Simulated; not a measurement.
# NbC (Niobocarbide, Fm-3m): in-plane stress against strain, fitted and tested on a withheld row

System: NbC (Niobocarbide, Fm-3m), 1 C and 1 Nb in the cell. From the study “NbC (Niobocarbide, Fm-3m): modes against biaxial strain in the (001) plane”.

Method: DFT LDA, scalar-relativistic, plane waves, PAW; PAW set soft_1. Settings shared by all rows: cutoff 420 eV. The runs are without spin polarisation, although the cell has an odd electron count. The PAW files were made for PBE; the program adapts parts of them to the functional of the run, but their partial waves stay those of PBE, an approximation that was not tested in this session. Only the zone centre was solved, so an instability at another wavevector cannot show here.

Stress is positive in compression; energies are extrapolated to zero smearing, and E0 is that at rest; the edges not held and the atoms are relaxed in each cell; all runs use 16×16×16 k points and Methfessel-Paxton smearing of 0.2 eV.

The table, with one value held back:

```csv
strain (%),in-plane stress (GPa)
-4,42.24
-3,29.95
-2,18.88
-1,8.88
0,0.01
1,-7.82
2,-14.73
3,?
4,-25.96
```

Q: What in-plane stress should the row at strain = 3 % hold? Fit a suitable law to the other rows.

**Law.** Hooke's law makes the stress proportional to the strain at first, and higher-order elasticity bends the line, so a cubic is fitted; stress is positive in compression. In symbols, σ = c0 + c1 x + c2 x² + c3 x³, x in %, with in-plane stress in GPa.

**Fit.** Least squares on 8 rows gives c0 = 0.027993, c1 = -8.3556, c2 = 0.50731 and c3 = -0.010609.

| strain (%) | computed | fit | computed − fit |
| --- | --- | --- | --- |
| -4 | 42.24 | 42.246 | -0.006 |
| -3 | 29.95 | 29.947 | 0.003 |
| -2 | 18.88 | 18.853 | 0.027 |
| -1 | 8.88 | 8.902 | -0.022 |
| 0 | 0.01 | 0.028 | -0.018 |
| 1 | -7.82 | -7.831 | 0.011 |
| 2 | -14.73 | -14.739 | 0.009 |
| 4 | -25.96 | -25.956 | -0.004 |

The slope at zero strain gives a biaxial modulus of −100 c1 = 836 GPa in the (001) plane.

**Prediction.** At strain = 3 % the law predicts -20.759 GPa. The computed value is -20.75 GPa, 0.009 above the prediction (under 0.1 % of it). The row lies between fitted rows, so this is an interpolation. The miss is smaller than the rms residual of the fit, 0.015.

Wall times in the study that this comes from, which may hold more runs than are used here (LDA, NbC, 2 atoms, cutoff 420 eV), all on 4 threads of Arm Neoverse V1, shared host:

| run | k-mesh | runs | wall time |
| --- | --- | --- | --- |
| cell relaxation | 8×8×8 | 1 | 1.3 s |
| cell relaxation | 16×16×16 | 10 | 2.8 to 11 s each |
| DFPT phonons | 16×16×16 | 9 | 8.9 to 23 s each |

[Logs are printed without paths, hosts, clocks, repeated set-up lines and the standing remarks that a program may print on its own settings, such as how far it seeks lower states.]

[Hosts, paths, dates, database ids (printed as entryN), source tags and the programs' standing remarks are cut or masked in the printed files.]
